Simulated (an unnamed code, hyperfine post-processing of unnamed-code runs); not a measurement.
# Li2MnO2F: working out a paramagnetic 7Li shift

A spin-polarised calculation (DFT, PBEsol+U, plane-wave PAW, default files (PAW set soft_2), collinear spin, scalar-relativistic; the unnamed code) with all Mn moments parallel (S = 2 each) puts a spin density ρ↑ − ρ↓ of 0.02291 e/Å³, counted along the moments, at one Li nucleus (7 Mn through links of 84 to 91° (8), 99 to 102° (2), 162° (1) and 175° (1)). Take g = 2, spin-only moments and Θ = 0 K (a pure Curie law); γ/2π of 7Li is 16.5483 MHz/T.

**Task.** Find the contact field, the hyperfine constant and the contact shift at 340 K and 270 K, supposing that the crystal is a paramagnet with these local moments at both.

1. A spin density ρ_s carries a moment density μB ρ_s, and the contact field is B_c = (2μ₀/3) μB ρ_s. For 1 e/Å³ that is 7.769 T, so B_c = 0.178 T.

2. With H = A S·I summed over the ions, A = γB_c/(2πS) = 16.5483 × 0.178 / 2 = 1.47 MHz.

3. In a field B0 the paramagnet reaches only a fraction of saturation, M/M_sat = g μB (S + 1) B0 / [3 k_B (T − Θ)]. At 340 K this is 3.9513e-03 per tesla, or 3.71 % at 9.4 T.

4. The shift is that fraction of B_c over B0, so B0 drops out: δ = 0.178 × 3.9513e-03 × 10⁶ = 703 ppm at 340 K.

5. At 270 K it scales by (340 − Θ)/(270 − Θ) = 1.259, to 886 ppm.

6. The sign says that the spin at the nucleus is parallel to the Mn moments, as where half-filled orbitals delocalise onto the site. Over this level and the 1 other of the session's ladder with the same moment and an open gap (any hybrids aside), the field runs from 0.178 to 0.196 T. Orbital and pseudocontact parts are not included.

Measured cost: 12 s on 4 threads of Intel Xeon Platinum 8488C (Sapphire Rapids), shared host (unnamed code, SCF and fields at the nuclei, PBEsol+U, spin-polarised, Li2MnO2F, 12 atoms, k-mesh 5×5×4, cutoff 420 eV).

[Hosts, paths, dates, database ids (printed as entryN), source tags and the programs' standing remarks are cut or masked in the printed files.]
